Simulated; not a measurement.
**VAu4: which magnetic order is lowest**

A self-consistent run ends on one state, which hangs on the start. Several orders of VAu4 are therefore started and their energies compared.

Method: PBEsol; plane-wave spin-polarised DFT, collinear, default PAW files, self-consistent single point.

In doubt: couplings from runs with rigid moments are approximate, which bears on exchange couplings and what follows from them.

### 1. The structure

It takes space group I4/m (No. 87, tetragonal). Conventional cell: a = 6.491 Å, b = 6.491 Å, c = 4.030 Å, α = 90.00°, β = 90.00°, γ = 90.00°. Nearest to V lie 12 Au at 2.86 to 2.90 Å. Nearest to Au lie 9 Au at 2.83 to 2.98 Å and 3 V at 2.86 to 2.90 Å. Farther neighbours are not listed.

### 2. Run 1 (ferro +)

A self-consistent run from these starting moments shows which magnetic state they lead to.

All moments start parallel, the simplest order.

File input.yaml:

```yaml
crystal:
  lattice:
    - [-3.2455251747, 3.2455251747, 2.01502802]
    - [3.2455251747, -3.2455251747, 2.01502802]
    - [3.2455251747, 3.2455251747, -2.01502802]
  atoms:
    - { symbol: V, position: [0.0, 0.0, 0.0], spin: 1.5 }
    - { symbol: Au, position: [0.60341642, 0.20474355, 0.80815997] }
    - { symbol: Au, position: [0.39658358, 0.79525645, 0.19184003] }
    - { symbol: Au, position: [0.20474355, 0.39658358, 0.60132713] }
    - { symbol: Au, position: [0.79525645, 0.60341642, 0.39867287] }
magnetization:
  spin_polarized: true
kpoints:
  mp_grid: { grid: [12, 12, 12] }
hamiltonian:
  xc: pbesol
scf:
  occupations: { method: fermi_dirac, width: 0.05 }
checkpoint:
  write: ground.run
  compress: false
  write_wavefunctions: false
  write_every: 100000
```

Command:

```sh
$ dft run input.yaml --threads 4 --pin off --max-ram 15360MiB --backend cpu --events-out ev --progress --plain --runs-dir out
```

Numbers of over 12 decimals in the logs are rounded to 6 here.

Output:

```text
Engine: dft, aarch64-unknown-linux-gnu
Pseudopotentials: kind: paw
Pseudopotential: V, paw, valence charge 13, recommended cutoff 420 eV (normal), V.paw
Pseudopotential: Au, paw, valence charge 19, recommended cutoff 420 eV (normal), Au.paw
Functional definition: PBEsol
  exchange = pbesol_x
  correlation = pbesol_c
Crystal: 5 atoms, lattice volume = 84.901 Å³
Basis set: ecut = 420 eV, 1671 PW (Γ)
Bands: 55, of which v1, the nominal top of the filled ones, is band 45 counted from 1 (44 counted from 0)
Symmetry: 8 space group operations
Space group: I4/m (ITA 87), of the structure as read, at distance tolerance 4.4e-5 Å
Magnetic group: BNS 87.75 (UNI 735), of the structure as read, at distance tolerance 4.4e-5 Å
k-points: 242 of 1728
Non-local potential: V, projectors of the file, l = 0: 3, l = 1: 2, l = 2: 3, l = 3: 1
Non-local potential: Au, projectors of the file, l = 0: 3, l = 1: 2, l = 2: 2, l = 3: 1
PAW form: soft (Blöchl's): semilocal exchange-correlation on the pseudo side does not see the compensation charge
PAW frozen core: V, regenerated for the run's functional, and the local potential with it (the file was generated under x = pbe(κ = 0.804, μ = 0.219515), c = pbe(β = 0.066725))
PAW frozen core: Au, regenerated for the run's functional, and the local potential with it (the file was generated under x = pbe(κ = 0.804, μ = 0.219515), c = pbe(β = 0.066725))
PAW one-centre angular grid: V, 590 points (default); XC on 64 Gauss nodes
PAW one-centre angular grid: Au, 590 points (default); XC on 64 Gauss nodes
Initial density: superposition of atomic densities (chi_scale 0.1, normalization cell, long waves kept (reshape's long-wave potential 0.00 eV rms))
Starting moments: Σ|m| = 1.5 μB on 1 of 5 sites
Initial wavefunctions: pseudopotential atomic-orbital guess
Functional: x = pbesol(κ = 0.804, μ = 0.123457), c = pbesol(β = 0.046)
SCF iter   1: F=—  HF=-54919.009542 eV  |F-HF|=—  |Δ(HF+E_count)|=         —  Δρ=1.12e-1 (↑1.12e-1 ↓7.29e-2)  dr2=4.52e1  dr2_m=1.08e0  M=2.347 μB ∫|m|=2.629 μB  β_m=0.30  ethr=3.10e-3  ⟨swp⟩=4.9  Hψ=81213  notcnv=0  defer=185
Mixer restart at iter 1: flushing history
preconditioner: auto → Kerker (q_TF=auto, 2.750 Å⁻¹)  [metal: Δε(μ)=0.002 eV  Ē_g=7.641 eV  σ=0.050 eV  W_gap=0.01  n_scr=36 (ndim 8)  ℏωp=28.2 eV  f_vac=0.000  D(μ)=6.28/eV (n_scr^D=62)]
spin=Collinear: Kerker preconditioning applied to the charge; magnetization (m = ρ↑ − ρ↓) channel mixes plain (no charge-response kernel on spin).
SCF iter   2: F=—  HF=-54916.333752 eV  |F-HF|=—  |Δ(HF+E_count)|=    2.68e0  Δρ=5.39e-2 (↑5.39e-2 ↓4.17e-2)  dr2=1.52e1  dr2_m=1.74e-1  M=2.145 μB ∫|m|=2.383 μB  β_m=0.45  ethr=3.10e-3  ⟨swp⟩=2.8  Hψ=49170  notcnv=0  defer=1373
SCF iter   3: F=—  HF=-54913.739852 eV  |F-HF|=—  |Δ(HF+E_count)|=    2.59e0  Δρ=1.37e-2 (↑1.37e-2 ↓1.21e-2)  dr2=1.23e0  dr2_m=5.22e-3  M=2.100 μB ∫|m|=2.328 μB  β_m=0.61  ethr=3.10e-3  ⟨swp⟩=3.0  Hψ=45083  notcnv=0  defer=1373
SCF iter   4: F=—  HF=-54913.533116 eV  |F-HF|=—  |Δ(HF+E_count)|=   2.07e-1  Δρ=1.76e-2 (↑1.76e-2 ↓5.32e-3)  dr2=2.79e-1  dr2_m=5.68e-2  M=1.877 μB ∫|m|=2.110 μB  β_m=0.61  ethr=1.38e-3  ⟨swp⟩=2.2  Hψ=35689  notcnv=0  defer=1319
SCF iter   5: F=—  HF=-54913.672661 eV  |F-HF|=—  |Δ(HF+E_count)|=   1.40e-1  Δρ=1.07e-2 (↑1.07e-2 ↓2.31e-3)  dr2=1.37e-1  dr2_m=2.15e-2  M=1.829 μB ∫|m|=2.057 μB  β_m=0.80  ethr=3.14e-4  ⟨swp⟩=2.1  Hψ=45884  notcnv=0  defer=1300
SCF iter   6: F=—  HF=-54913.684890 eV  |F-HF|=—  |Δ(HF+E_count)|=   1.22e-2  Δρ=3.37e-3 (↑3.37e-3 ↓1.10e-3)  dr2=1.02e-2  dr2_m=2.66e-3  M=1.879 μB ∫|m|=2.108 μB  β_m=0.90  ethr=1.54e-4  ⟨swp⟩=2.4  Hψ=50694  notcnv=0  defer=1299
SCF iter   7: F=—  HF=-54913.686620 eV  |F-HF|=—  |Δ(HF+E_count)|=   1.73e-3  Δρ=1.47e-3 (↑1.47e-3 ↓3.18e-4)  dr2=2.40e-3  dr2_m=4.99e-4  M=1.881 μB ∫|m|=2.112 μB  β_m=0.95  ethr=1.14e-5  ⟨swp⟩=2.0  Hψ=47240  notcnv=0  defer=1301
SCF iter   8: F=—  HF=-54913.686536 eV  |F-HF|=—  |Δ(HF+E_count)|=   8.32e-5  Δρ=2.33e-4 (↑2.33e-4 ↓1.10e-4)  dr2=1.33e-4  dr2_m=7.75e-6  M=1.875 μB ∫|m|=2.105 μB  β_m=0.98  ethr=2.70e-6  ⟨swp⟩=2.0  Hψ=29352  notcnv=0  defer=1303
SCF iter   9: F=—  HF=-54913.686519 eV  |F-HF|=—  |Δ(HF+E_count)|=   1.76e-5  Δρ=2.92e-5 (↑2.92e-5 ↓1.36e-5)  dr2=8.15e-7  dr2_m=1.42e-7  M=1.873 μB ∫|m|=2.103 μB  β_m=0.99  ethr=1.49e-7  ⟨swp⟩=2.5  Hψ=39149  notcnv=0  defer=1303
SCF iter  10: F=—  HF=-54913.686519 eV  |F-HF|=—  |Δ(HF+E_count)|=   1.34e-7  Δρ=1.99e-5 (↑1.99e-5 ↓5.39e-6)  dr2=3.16e-7  dr2_m=1.09e-7  M=1.873 μB ∫|m|=2.103 μB  β_m=0.99  ethr=9.15e-10  ⟨swp⟩=2.0  Hψ=43475  notcnv=0  defer=1303
SCF iter  11: F=—  HF=-54913.686519 eV  |F-HF|=—  |Δ(HF+E_count)|=   2.69e-8  Δρ=5.77e-6 (↑5.77e-6 ↓1.38e-6)  dr2=2.58e-8  dr2_m=8.36e-9  M=1.873 μB ∫|m|=2.103 μB  β_m=1.00  ethr=3.55e-10  ⟨swp⟩=2.0  Hψ=28519  notcnv=0  defer=1303
SCF iter  12: F=-54913.686519 eV  HF=-54913.686519 eV  |F-HF|=5.62e-8  |Δ(HF+E_count)|=   1.22e-9  Δρ=5.51e-6 (↑5.51e-6 ↓1.35e-6)  dr2=5.95e-8  dr2_m=3.79e-9  M=1.873 μB ∫|m|=2.103 μB  ethr=2.90e-11  ⟨swp⟩=1.0  Hψ=75209  notcnv=0
SCF 1 converged in 12 iterations: F = -54913.686519 eV  dr2 = 5.95e-8
  greatest PAW one-centre occupation: 1.001 electrons in one spin orbital (limit 2), on the Au atom at site 4 (counted from 0), in its partial waves of l = 0
SCF converged after 12 iterations
Magnetization: 1.8731 μB (45.4365 up, 43.5635 down)
Absolute magnetization: 2.1148 μB (∫|ρ↑−ρ↓|, with the PAW one-centre terms)
Spin contamination: 0.1073 ħ² per cell (⟨S²⟩ above its minimum at these occupations)
Per-site moments (μB) at R_I (Å): [(1.779167, 1.180069), (-0.00246026, 1.168678), (-0.00246026, 1.168678), (-0.00246026, 1.168678), (-0.00246026, 1.168678)]
Free energy (F): -54913.686519 eV
Harris-Foulkes:  -54913.686519 eV  (|F-HF|=5.62e-8)
Internal energy: -54913.649126 eV  (E = F + TS)
E sigma→0 (E₀):  -54913.667823 eV
Entropy (-TS):   -0.037392 eV (-7.478 meV/atom)
Fermi energy:    19.226306 eV
--- Per-component energies (eV) ---
  E_band       = -1074.579428
  E_kinetic    = 2747.742922
  E_local      = -8046.017688  (includes V_loc(G=0)·N_el)
  E_nonlocal   = 264.324772
  E_hartree    = 3435.360919
  E_xc         = -1034.741413
  E_vxc        = -1261.849107  (∫ρ·V_xc dr)
  E_paw        = -39347.646065  (= ΣΔE_a)
  E_vpaw       = -1649.509420  (= ΣTr[D̂ρ^β])
  E_aug_tail   = 0.005980  (compensation charges beyond the density's cutoff)
  E_ewald      = -12934.066148
  E_core_change = 1.387595  (= ΣΔE_core)
  E_smearing   = -0.037392  (= −TS)
  E_closure    = 0.000000  (closes the sum)
  Σ components = -54913.686519   (vs F -54913.686519, Δ=0.00e0)
```

Run time: 31 s. Hardware: 4 threads of Arm Neoverse V2, shared host; peak memory 1.5 GiB.

Site moment by atom:

| atom | site moment (μB) |
| --- | --- |
| V1 | 1.78 |
| Au2 | 0.00 |
| Au3 | 0.00 |
| Au4 | 0.00 |
| Au5 | 0.00 |

The run ends ferromagnetic, with moments up to 1.78 μB.

### 3. Start 2: antiferro q=(0,0,1/2) +−

Wavevectors q are in fractions of the reciprocal vectors of the first cell as typed.

Opposed moments come next; the k mesh has the same density, so that energies compare.

The cell is doubled to 10 atoms to hold this order.

File input.yaml:

```yaml
crystal:
  lattice:
    - [-3.2455251747, 3.2455251747, 2.01502802]
    - [3.2455251747, -3.2455251747, 2.01502802]
    - [6.4910503494, 6.4910503494, -4.03005604]
  atoms:
    - { symbol: V, position: [0.0, 0.0, 0.0], spin: 1.5 }
    - { symbol: V, position: [0.0, 0.0, 0.5], spin: -1.5 }
    - { symbol: Au, position: [0.60341642, 0.20474355, 0.404079985] }
    - { symbol: Au, position: [0.60341642, 0.20474355, 0.904079985] }
    - { symbol: Au, position: [0.39658358, 0.79525645, 0.095920015] }
    - { symbol: Au, position: [0.39658358, 0.79525645, 0.595920015] }
    - { symbol: Au, position: [0.20474355, 0.39658358, 0.300663565] }
    - { symbol: Au, position: [0.20474355, 0.39658358, 0.800663565] }
    - { symbol: Au, position: [0.79525645, 0.60341642, 0.199336435] }
    - { symbol: Au, position: [0.79525645, 0.60341642, 0.699336435] }
magnetization:
  spin_polarized: true
kpoints:
  mp_grid: { grid: [12, 12, 6] }
hamiltonian:
  xc: pbesol
scf:
  occupations: { method: fermi_dirac, width: 0.05 }
checkpoint:
  write: ground.run
  compress: false
  write_wavefunctions: false
  write_every: 100000
```

Output:

```text
[...]
Crystal: 10 atoms, lattice volume = 169.801 Å³
Basis set: ecut = 420 eV, 3339 PW (Γ)
Bands: 109, of which v1, the nominal top of the filled ones, is band 89 counted from 1 (88 counted from 0)
Symmetry: 4 space group operations
[...]
k-points: 242 of 864
[...]
Starting moments: Σ|m| = 3 μB on 2 of 10 sites
Starting magnetic order: antiferromagnet; a translation exchanges its spin sublattices: spin-degenerate at every k-point
[...]
SCF iter   1: F=—  HF=-109838.265500 eV  |F-HF|=—  |Δ(HF+E_count)|=         —  Δρ=9.90e-2 (↑9.90e-2 ↓9.90e-2)  dr2=9.11e1  dr2_m=3.41e0  M=0.000 μB ∫|m|=6.048 μB  β_m=0.30  ethr=3.10e-3  ⟨swp⟩=4.1  Hψ=77491  notcnv=0  defer=527
[...]
SCF iter  13: F=-109827.465710 eV  HF=-109827.465710 eV  |F-HF|=6.40e-10  |Δ(HF+E_count)|=  4.66e-10  Δρ=4.17e-7 (↑4.17e-7 ↓4.17e-7)  dr2=9.68e-10  dr2_m=6.28e-11  M=0.000 μB ∫|m|=4.891 μB  ethr=3.43e-12  ⟨swp⟩=1.0  Hψ=73177  notcnv=0
SCF 1 converged in 13 iterations: F = -109827.465710 eV  dr2 = 9.68e-10
[...]
SCF converged after 13 iterations
Magnetization: 0.0000 μB (89.0000 up, 89.0000 down)
Absolute magnetization: 4.9181 μB (∫|ρ↑−ρ↓|, with the PAW one-centre terms)
[...]
Per-site moments (μB) at R_I (Å): [(2.038480, 1.180069), (-2.038480, 1.180069), (-0.020994, 1.168678), (0.020994, 1.168678), (0.020994, 1.168678), (-0.020994, 1.168678), (-0.000697107, 1.168678), (0.000697107, 1.168678), (0.000697107, 1.168678), (-0.000697107, 1.168678)]
Free energy (F): -109827.465710 eV
[...]
Internal energy: -109827.386684 eV  (E = F + TS)
E sigma→0 (E₀):  -109827.426197 eV
Entropy (-TS):   -0.079025 eV (-7.903 meV/atom)
Fermi energy:    19.273694 eV
[...]
```

Elapsed: 1.8 min, on 4 threads; peak memory 4.4 GiB.

Site moment by atom:

| atom | site moment (μB) |
| --- | --- |
| V1 | 2.04 |
| V2 | -2.04 |
| Au3 | -0.02 |
| Au4 | 0.02 |
| Au5 | 0.02 |
| Au6 | -0.02 |
| Au7 | 0.00 |
| Au8 | 0.00 |
| Au9 | 0.00 |
| Au10 | 0.00 |

The run ends antiferromagnetic, with moments up to 2.04 μB, 9.27 meV an atom below the first run in free energy.

### 4. Start 3: antiferro q=(0,1/2,0) +−

A self-consistent run from these starting moments shows which magnetic state they lead to.

The cell is doubled to 10 atoms to hold this order.

This run holds the same structure in another cell (b 5.013 → 10.025 Å, c 10.025 → 5.013 Å).

File input.yaml:

```yaml
crystal:
  lattice:
    - [-3.2455251747, 3.2455251747, 2.01502802]
    - [6.4910503494, -6.4910503494, 4.03005604]
    - [3.2455251747, 3.2455251747, -2.01502802]
  atoms:
    - { symbol: V, position: [0.0, 0.0, 0.0], spin: 1.5 }
    - { symbol: V, position: [0.0, 0.5, 0.0], spin: -1.5 }
    - { symbol: Au, position: [0.60341642, 0.102371775, 0.80815997] }
    - { symbol: Au, position: [0.60341642, 0.602371775, 0.80815997] }
    - { symbol: Au, position: [0.39658358, 0.397628225, 0.19184003] }
    - { symbol: Au, position: [0.39658358, 0.897628225, 0.19184003] }
    - { symbol: Au, position: [0.20474355, 0.19829179, 0.60132713] }
    - { symbol: Au, position: [0.20474355, 0.69829179, 0.60132713] }
    - { symbol: Au, position: [0.79525645, 0.30170821, 0.39867287] }
    - { symbol: Au, position: [0.79525645, 0.80170821, 0.39867287] }
magnetization:
  spin_polarized: true
kpoints:
  mp_grid: { grid: [12, 6, 12] }
hamiltonian:
  xc: pbesol
scf:
  occupations: { method: fermi_dirac, width: 0.05 }
checkpoint:
  write: ground.run
  compress: false
  write_wavefunctions: false
  write_every: 100000
```

Output:

```text
[...]
Crystal: 10 atoms, lattice volume = 169.801 Å³
Basis set: ecut = 420 eV, 3331 PW (Γ)
Bands: 109, of which v1, the nominal top of the filled ones, is band 89 counted from 1 (88 counted from 0)
Symmetry: 2 space group operations
[...]
k-points: 436 of 864
[...]
Starting moments: Σ|m| = 3 μB on 2 of 10 sites
[...]
Free energy (F): -109827.419357 eV
[...]
Internal energy: -109827.331094 eV  (E = F + TS)
E sigma→0 (E₀):  -109827.375225 eV
Entropy (-TS):   -0.088263 eV (-8.826 meV/atom)
Fermi energy:    19.296002 eV
[...]
[key lines of the parts left out:]
SCF converged after 13 iterations
Magnetization: 0.0000 μB (89.0000 up, 89.0000 down)
```

Wall time 3.6 min (4 threads); peak memory 7.5 GiB.

Site moment by atom:

| atom | site moment (μB) |
| --- | --- |
| V1 | 2.05 |
| V2 | -2.05 |
| Au3 | 0.01 |
| Au4 | -0.01 |
| Au5 | -0.01 |
| Au6 | 0.01 |
| Au7 | -0.01 |
| Au8 | 0.01 |
| Au9 | 0.01 |
| Au10 | -0.01 |

The run ends antiferromagnetic, with moments up to 2.05 μB, 4.63 meV an atom below the first run in free energy.

### 5. Order 4, typed as antiferro q=(1/2,1/2,1/2) +−

The cell is doubled to 10 atoms to hold this order.

This run holds the same structure in another cell (a 5.013 → 10.025 Å, b 10.025 → 4.030 Å, c 5.013 → 6.491 Å, α 99.3 → 90.0°, β 99.3 → 49.6°, γ 132.6 → 66.3°).

input.yaml, the sections that differ from step 4:

```yaml
crystal:
  lattice:
    - [-6.4910503494, 6.4910503494, 4.03005604]
    - [0.0, 0.0, 4.03005604]
    - [0.0, 6.4910503494, 0.0]
  atoms:
    - { symbol: V, position: [0.0, 0.0, 0.0], spin: 1.5 }
    - { symbol: V, position: [0.5, 0.0, 0.0], spin: -1.5 }
    - { symbol: Au, position: [0.79525645, 0.20474355, 0.80815997] }
    - { symbol: Au, position: [0.29525645, 0.20474355, 0.80815997] }
    - { symbol: Au, position: [0.70474355, 0.79525645, 0.19184003] }
    - { symbol: Au, position: [0.20474355, 0.79525645, 0.19184003] }
    - { symbol: Au, position: [0.60341642, 0.39658358, 0.60132713] }
    - { symbol: Au, position: [0.10341642, 0.39658358, 0.60132713] }
    - { symbol: Au, position: [0.89658358, 0.60341642, 0.39867287] }
    - { symbol: Au, position: [0.39658358, 0.60341642, 0.39867287] }
kpoints:
  mp_grid: { grid: [6, 12, 12] }
# magnetization, hamiltonian, scf, checkpoint: as in step 4
```

Output:

```text
[...]
Crystal: 10 atoms, lattice volume = 169.801 Å³
Basis set: ecut = 420 eV, 3313 PW (Γ)
Bands: 109, of which v1, the nominal top of the filled ones, is band 89 counted from 1 (88 counted from 0)
[... 1 set-up line as in the run before ...]
[...]
k-points: 134 of 864
[...]
Starting moments: Σ|m| = 3 μB on 2 of 10 sites
[...]
Per-site moments (μB) at R_I (Å): [(2.107282, 1.180069), (-2.107282, 1.180069), (-0.020962, 1.168678), (0.020962, 1.168678), (0.020962, 1.168678), (-0.020962, 1.168678), (-0.020962, 1.168678), (0.020962, 1.168678), (0.020962, 1.168678), (-0.020962, 1.168678)]
Free energy (F): -109827.536118 eV
[...]
Internal energy: -109827.461442 eV  (E = F + TS)
E sigma→0 (E₀):  -109827.498780 eV
Entropy (-TS):   -0.074676 eV (-7.468 meV/atom)
Fermi energy:    19.283340 eV
[...]
[key lines of the parts left out:]
SCF converged after 13 iterations
Magnetization: 0.0000 μB (89.0000 up, 89.0000 down)
```

It took 67 s on 4 threads; peak memory 2.8 GiB.

The run ends antiferromagnetic, with moments up to 2.11 μB, 16.3 meV an atom below the first run in free energy.

### 6. The states side by side

Lowest of the starts tried; no proof of the ground state. Ranking, by row:

| typed order | final state | order kept | energy over the lowest (meV an atom) | energy (meV a magnetic atom) | largest moment (μB) | net moment (μB a cell) | atoms |
| --- | --- | --- | --- | --- | --- | --- | --- |
| antiferro q=(1/2,1/2,1/2) +- | antiferromagnetic | yes | 0 | 0 | 2.107 | 0 | 10 |
| antiferro q=(0,0,1/2) +- | antiferromagnetic | yes | 7.041 | 35.2 | 2.038 | 0 | 10 |
| antiferro q=(0,1/2,0) +- | antiferromagnetic | yes | 11.68 | 58.38 | 2.054 | 0 | 10 |
| ferro + | ferromagnetic | yes | 16.31 | 81.54 | 1.779 | 1.873 | 5 |

### 7. Against a Heisenberg model

Couplings from a run on the lowest state (rigid moments), the nearest shells, then any above a tenth of the largest J:

| pair | distance (Å) | mean J (meV) | range within the shell (meV) |
| --- | --- | --- | --- |
| V–V | 4.03 | 5.15 | 0 |
| V–V | 5.01 | -2.87 | 0 |
| V–V | 6.49 | 0.963 | 0 |
| V–V | 7.59 | -0.930 | 0 |
| V–V | 7.64 | -0.359 | 0 |
| V–V | 8.06 | -1.98 | 0 |
| V–V | 9.18 | -0.240 | 0 |
| V–V | 10.03 | 0.333 | 0 |

With E = −Σ J e·e over ordered pairs, summed pair by pair out to 11.07 Å, the orders cost (meV a magnetic atom):

| typed order | self-consistent | from the couplings |
| --- | --- | --- |
| antiferro q=(1/2,1/2,1/2) +- | 0.0 | 0.0 |
| antiferro q=(0,0,1/2) +- | 35.2 | 28.6 |
| antiferro q=(0,1/2,0) +- | 58.4 | 50.1 |
| ferro + | 81.5 | 68.4 |

### 8. Results

| Item | Value |
| --- | --- |
| lowest state found | antiferromagnetic (typed antiferro q=(1/2,1/2,1/2) +−) |
| largest site moment in that state | 2.11 μB |
| net moment a cell in that state | 0 μB |
| next state | antiferromagnetic, 35.2 meV a magnetic atom higher |

In words: Of the runs that finished, the antiferromagnetic state from the start «antiferro q=(1/2,1/2,1/2) +−» lies lowest, with moments up to 2.11 μB, 35 meV a magnetic atom below the next, another antiferromagnetic state. The couplings rank the orders as the self-consistent runs do; the largest miss is 13.2 meV, on an order at 81.5 meV.

To bear in mind: Only free energies at a smearing of 0.05 eV are compared; with states at the Fermi level the differences shift at zero width. Only 4 distinct collinear end states were compared; further patterns, canted and longer-period orders are not in the ranking. The cell is a computed entry of a database, at its computed volume; whether it is the phase that this substance takes at low temperature was not checked, so the results belong to this structure alone.

[Logs and program files are shortened in this print: banners, set-up blocks, solver, clock and traceback lines can be left out without a mark of their own.]

[Logs are printed without paths, hosts, clocks, repeated set-up lines and the standing remarks that a program may print on its own settings, such as how far it seeks lower states.]

[Hosts, paths, dates, database ids (printed as entryN), source tags and the programs' standing remarks are cut or masked in the printed files.]

[Where a cell is said to come from a database of computed structures, the database is the Materials Project.]
